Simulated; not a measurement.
# Charge state +1 of Zn_Se in ZnSe (F-43m), part 2 of 2

How does the lattice of ZnSe (F-43m) respond to Zn_Se at charge +1, and which states lie at the filling edge? The model is a cell of 54 host atoms with 1 Se taken out and 1 Zn put in.

Plane-wave PAW DFT, r2SCAN; relaxation and single points of a defect supercell at fixed charge in a uniform background.

So far: Set-up; Geometry, r2SCAN.

### 3. Levels and charges at this geometry

Level of this step: plane-wave PAW DFT, r2SCAN; single point of a charged defect supercell on the structure relaxed with r2SCAN; PAW set soft_1.

Defect states can disperse in a cell of this size, so the energy is taken again at a 2×2×2 shifted mesh, on the relaxed structure. This run also reports how far each state near the gap is spread, and the spin density at the nuclei.

The sampling is now a 2×2×2 shifted mesh.

Contents of qp1_M1.point/input.yaml:

```yaml
crystal:
  checkpoint: "../qp1_M1.relax.run"
  host: checkpoint
total_charge: 1
basis:
  ecutwfc: 500
  xc_grid: 2
hamiltonian:
  xc: r2scan
  pseudopotentials: { kind: paw, paw: { folder: soft_1 } }
kpoints:
  mp_grid: { grid: [2, 2, 2], shift: [0.5, 0.5, 0.5] }
magnetization:
  spin_polarized: true
  initial_magnetization: 1
  spin_locking: { lock_magnetization: hard }
scf:
  occupations: { method: fermi_dirac, width: 0.01 }
  max_iter: 80
output:
  forces: true
  eigenvalues: true
  charged_corrections:
    epsilon: 7.48
    static_epsilon: 10.54
    defect_position: [0.416667, 0.416667, 0.416667]
  eigenstates: { localisation: true }
  populations: true
  efg: {}
checkpoint:
  read: "../qp1_M1.relax.run"
  write: "../qp1_M1.point.run"
  compress: false
  write_wavefunctions: false
  write_every: 100000
```

Command:

```console
dft run input.yaml --threads 5 --pin off --max-ram 37683MiB --backend cuda --events-out ev --progress --plain --runs-dir out
```

Numbers of over 12 decimals in the logs are rounded to 6 here.

The log of the run:

```text
[...]
crystal.checkpoint: the structure is that of <dir>, a `relax` run, at its step 15: its result, under r2scan at a charge of 1 e; 54 atoms read, 0 with a starting moment; crystal.structure_sha256 for this input is
[...]
concurrent solve slots: 4 of 5 are kept, ahead of what memory takes: no pass of the eigensolver takes more rounds on 4
[...]
GPU FFT provider: cuFFT
GPU libraries: cuBLAS 13.8.2, cuFFT 12.4.0, cuSOLVER 12.3.4
Crystal: 54 atoms, lattice volume = 1227.092 Å³
Basis set: ecut = 500 eV, 30923 PW (Γ), exchange–correlation on 180×180×180 points (8 copies of the dense FFT grid, shifted against one another)
Bands: 452, of which v1, the nominal top of the filled ones, is band 376 counted from 1 (375 counted from 0)
Symmetry: 1 space group operations
[...]
k-points: 4 of 8 (time reversal used)
[...]
Stability of the state it starts from, as read at its close in the collinear treatment: not read, because the mixer in use, unlike msr1, does not test its closes by its own steps (another_mixer); its run was given moments
Starting moments: Σ|m| = 1 μB on 54 of 54 sites; this step starts from the density that it was given
[...]
GPU buffer pool allocated for 729000 grid points (all kernels)
[...]
SCF iter  13: F=-235599.324340 eV  HF=-235599.324340 eV  |F-HF|=9.02e-10  |Δ(HF+E_count)|=   7.95e-9  Δρ=7.20e-7 (↑7.20e-7 ↓7.14e-7)  dr2=1.92e-8  dr2_τ=4.23e-11  dr2_m=1.74e-10  M=1.000 μB ∫|m|=1.092 μB  ethr=5.71e-12  ⟨swp⟩=3.0  Hψ=9656  notcnv=0
SCF 1 converged in 13 iterations: F = -235599.324340 eV  dr2 = 1.92e-8
[...]
this state was not tested for a lower state beside it, because the mixer in use, unlike msr1, does not test its closes by its own steps (another_mixer; see scf.mixing.algorithm and scf.lower_state_search)
SCF converged after 13 iterations
Magnetization: 1.0000 μB (376.0000 up, 375.0000 down)
Absolute magnetization: 1.1126 μB (∫|ρ↑−ρ↓|, with the PAW one-centre terms)
[...]
Per-site moments (μB) at R_I (Å): [(3.25738842032741e-6, 1.007762), (0.000266383, 1.007762), (0.00318195, 1.004690), [... 51 left out ...]
Free energy (F): -235599.324340 eV
[...]
Internal energy: -235599.324340 eV  (E = F + TS)
E sigma→0 (E₀):  -235599.324340 eV
Fermi energy:    7.622217 (↑ 7.622229, ↓ 6.976605) eV
[...]
--- Forces (eV/Å), atoms counted from 1 ---
  atom   1  Zn    -0.02073524    -0.02325696    -0.02245590
  atom   2  Se     0.03054555     0.02608889     0.02594199
  [... 9 atoms left out ...]
  atom  12  Se     0.03417012    -0.01940764     0.03675774
  [... 3 atoms left out ...]
  atom  16  Se     0.06783876    -0.03216382    -0.00856419
  [... 7 atoms left out ...]
  atom  24  Se    -0.00754408     0.03085756     0.03856939
  [... 2 atoms left out ...]
  atom  27  Zn    -0.11474272     0.02337625    -0.11608424
  atom  28  Zn     0.12925417    -0.06208546     0.12683668
  atom  29  Zn     0.00384121     0.01776482    -0.15237896
  [... 2 atoms left out ...]
  atom  32  Se    -0.00512194    -0.02825944     0.06964677
  atom  33  Zn    -0.09114388     0.02849931    -0.08797918
  [... 6 atoms left out ...]
  atom  40  Se     0.03209796     0.02784632    -0.01187185
  [... 4 atoms left out ...]
  atom  45  Zn    -0.15178508     0.01810046     0.00883939
  [... 9 atoms left out ...]
  max |Σ_I F_I| component: 1.30e-4 eV/Å
--- PAW observables at the nuclei: V_zz in 10²¹ V/m², potentials from the cell's mean, atoms counted from 1 ---
  [... 22 lines on atoms farther from the defect left out ...]
  atom  12  Se V_zz =    +5.099009   η = 0.4889   by run symmetry: allowed
            electrostatic potential = -4709.727503 V   contact ρ = 269612.559059 e/Å³   contact ρ_s (e/Å³): all electrons +0.087036, valence +0.086257
  [... 6 lines on atoms farther from the defect left out ...]
  atom  16  Se V_zz =    +3.907675   η = 0.3249   by run symmetry: allowed
[...]
atom  24  Se V_zz =    +5.287032   η = 0.3273   by run symmetry: allowed
[...]
atom  27  Zn V_zz =    -1.565581   η = 0.9667   by run symmetry: allowed
[...]
atom  28  Zn V_zz =   -12.876397   η = 0.0474   by run symmetry: allowed
[...]
atom  29  Zn V_zz =   +10.989039   η = 0.1019   by run symmetry: allowed
[...]
atom  32  Se V_zz =    +3.837214   η = 0.3449   by run symmetry: allowed
[...]
atom  33  Zn V_zz =    +4.225901   η = 0.7203   by run symmetry: allowed
[...]
atom  40  Se V_zz =    +5.336603   η = 0.3122   by run symmetry: allowed
[...]
atom  45  Zn V_zz =   +10.781361   η = 0.1137   by run symmetry: allowed
[...]
--- Charged-cell corrections in eV (Makov–Payne, q = +1.000 e, ε = 7.480 of the electrons, 10.540 with the ions) ---
[...]
E_corr1          = +0.259677  (monopole, q²α_M/2εL)
  F Makov-Payne    = n/a  (the rows are of the electrons' constant alone; dft place-levels tells what screens the charge)
[...]
--- Band table (eV; the first three rows and the last of 8) ---
[...]
[... further k-points left out ...]
--- Löwdin populations: 54 sites ---
  site symbol       q [e]    m [muB]
     0     Zn     10.7011     0.0000
     1     Se     17.0978     0.0009
  [... 9 atoms left out ...]
    11     Se     17.0853     0.0002
  [... 3 atoms left out ...]
    15     Se     17.0937     0.0165
  [... 7 atoms left out ...]
    23     Se     17.0834     0.0001
  [... 2 atoms left out ...]
    26     Zn     10.9312     0.1773
    27     Zn     11.6647    -0.0039
    28     Zn     10.7872     0.0104
  [... 2 atoms left out ...]
    31     Se     17.0939     0.0171
    32     Zn     10.8818     0.1249
  [... 6 atoms left out ...]
    39     Se     17.0835     0.0000
  [... 4 atoms left out ...]
    44     Zn     10.7891     0.0116
  [... 9 atoms left out ...]
  spilling = 0.007129 (of n_electrons = 751.000000)
```

Wall time 35 s (1 × NVIDIA H100 80GB HBM3 with 5 threads of AMD EPYC 7R13 (Zen 3), shared host); peak memory 3.8 GiB.

Under r2SCAN at a 2×2×2 shifted mesh the largest force component on this structure is 0.15 eV/Å, so it isn't at rest in these settings.

States next to the filling edge at the first k-point, on the run's own zero (eigenstates.tsv). The participation number counts the atoms that a state is spread over, of 54; bands count from 0.

| spin | band | energy (eV) | occupation | participation | largest share on | share |
| --- | --- | --- | --- | --- | --- | --- |
| down | 369 | 5.494 | 1.00 | 36.9 | Se42 | 0.05 |
| down | 370 | 5.537 | 1.00 | 43.1 | Se2 | 0.04 |
| down | 371 | 5.654 | 1.00 | 38.5 | Se2 | 0.05 |
| down | 372 | 5.665 | 1.00 | 37.7 | Se54 | 0.04 |
| down | 373 | 6.047 | 1.00 | 34.7 | Se14 | 0.05 |
| down | 374 | 6.053 | 1.00 | 34.6 | Se14 | 0.05 |
| down | 375 | 8.070 | 0.00 | 8.4 | Zn28 | 0.24 |
| down | 376 | 8.563 | 0.00 | 7.1 | Zn28 | 0.27 |
| down | 377 | 8.579 | 0.00 | 7.1 | Zn28 | 0.28 |
| down | 378 | 8.759 | 0.00 | 51.3 | Zn27 | 0.03 |
| down | 379 | 9.368 | 0.00 | 45.0 | Zn9 | 0.04 |
| up | 370 | 5.518 | 1.00 | 40.9 | Se2 | 0.05 |
| up | 371 | 5.644 | 1.00 | 38.6 | Se2 | 0.05 |
| up | 372 | 5.656 | 1.00 | 38.0 | Se2 | 0.04 |
| up | 373 | 6.037 | 1.00 | 34.5 | Se14 | 0.05 |
| up | 374 | 6.046 | 1.00 | 34.5 | Se14 | 0.05 |
| up | 375 | 7.380 | 1.00 | 7.3 | Zn28 | 0.27 |
| up | 376 | 8.310 | 0.00 | 8.2 | Zn28 | 0.27 |
| up | 377 | 8.474 | 0.00 | 7.2 | Zn28 | 0.28 |
| up | 378 | 8.727 | 0.00 | 51.5 | Zn5 | 0.03 |
| up | 379 | 9.357 | 0.00 | 45.2 | Zn25 | 0.04 |
| up | 380 | 9.581 | 0.00 | 38.7 | Zn41 | 0.06 |

Under r2SCAN at the first k-point of a 2×2×2 shifted mesh, the highest filled state is spin up, spread over 7 of 54 atoms, and the lowest empty one, 0.69 eV above it, is spin down, spread over 8 of 54 atoms.

Löwdin populations of the atoms near the centre, and their excess over far atoms of the same element, which can also hold differences between inequivalent host sites (the log counts sites from 0):

| atom | distance from the centre (Å) | electrons | excess |
| --- | --- | --- | --- |
| Zn28 | 0.17 | 11.665 | 0.960 |
| Zn27 | 2.58 | 10.931 | 0.227 |
| Zn33 | 2.59 | 10.882 | 0.178 |
| Zn45 | 2.71 | 10.789 | 0.085 |
| Zn29 | 2.72 | 10.787 | 0.083 |
| Se16 | 3.97 | 17.094 | -0.004 |
| Se40 | 3.97 | 17.084 | -0.014 |
| Se24 | 3.97 | 17.083 | -0.014 |

The largest moments in the atoms' spheres: Zn28 0.08, Zn27 0.08, Zn33 0.05, Se22 0.03, Se34 0.03, Se10 0.02 μB.

Isotropic hyperfine couplings from the contact spin densities (Fermi contact term with core polarisation, no dipolar part), the largest:

| atom | isotope | distance from the centre (Å) | contact spin density (e/Å³) | A (MHz) |
| --- | --- | --- | --- | --- |
| Zn27 | 67Zn | 2.58 | 6.23 | 258.9 |
| Se22 | 77Se | 4.08 | 1.33 | 169.4 |
| Zn33 | 67Zn | 2.59 | 3.96 | 164.4 |
| Se34 | 77Se | 4.09 | 1.13 | 143.5 |
| Se10 | 77Se | 4.04 | 0.845 | 107.2 |
| Se26 | 77Se | 4.04 | 0.835 | 106.0 |
| Se32 | 77Se | 3.98 | 0.512 | 64.9 |
| Se16 | 77Se | 3.97 | 0.496 | 62.9 |
| Se46 | 77Se | 4.03 | 0.405 | 51.4 |
| Se30 | 77Se | 4.02 | 0.387 | 49.1 |

From the caveats of place-levels on the r2SCAN run of this state at a 2×2×2 shifted mesh, each cut to its opening words:

- charge +1 (1 μB): its alignment with the host at atomic sites is doubtful: the mean over the far sites moves by -0.0549 eV from their farther parts to their nearer, more than [...]
- charge +1 (1 μB): flagged: stability check not made

### 4. Results

| Quantity | Value |
| --- | --- |
| charge | +1 |
| total moment | 1.00 μB, locked in the input |
| energy gained in the first finished relaxation of this state as set up | 0.93 eV, from the randomly displaced start |
| largest displacement from the ideal sites | 0.28 Å |
| neighbours of Zn28 | Zn 2.45, Zn 2.56, Zn 2.80, Zn 2.82, Se 3.89, Se 3.90, Se 3.90, Se 3.91 Å |
| correction by place-levels, image charge and alignment (r2SCAN) | 0.09 eV |
| move of Zn28 off its site | 0.16 Å |
| highest filled state at the first k-point | spin up, spread over 7 of 54 atoms |
| lowest empty state at the first k-point | 0.69 eV above it, spin down, spread over 8 of 54 atoms |

At charge +1 the cell relaxes by 0.93 eV from its start (a figure that depends in part on that start) in its first finished relaxation; after the last one (r2SCAN) atoms stand up to 0.28 Å from the ideal sites; at the first k-point the highest filled state is spread over 7 of 54 atoms and the lowest empty one lies 0.69 eV above it. place-levels (r2SCAN) holds charge +1 at 1 μB, and puts (+2/+1) at 1.03 eV and (+1/0) at 1.20 eV above the valence top, with a gap of 1.86 eV. The energy fell by 0.933 eV from the randomly displaced start; against the sites as typed, Zn29 ends farthest off, by 0.28 Å, once the mean shift is taken out. Against a neutral run at the same places, place-levels reads the difference in charge as narrow (1.06 Å where it is widest against the cell, wide from 1.70 Å); the carrier so read can be that of either run. What this leaves open: r2SCAN makes the gap too small and tends to spread out bound carriers; force components of up to 0.15 eV/Å remain in a run at the final settings.

[Logs are printed without paths, hosts, clocks, repeated set-up lines and the standing remarks that a program may print on its own settings, such as how far it seeks lower states.]

[Hosts, paths, dates, database ids (printed as entryN), source tags and the programs' standing remarks are cut or masked in the printed files.]

[A defect's name tells the site on which it was built; relaxed atoms can leave that site.]

[For some hosts the program warned that the k-mesh of the response run may be too coarse for force constants and the static dielectric constant; such warnings are not shown here.]
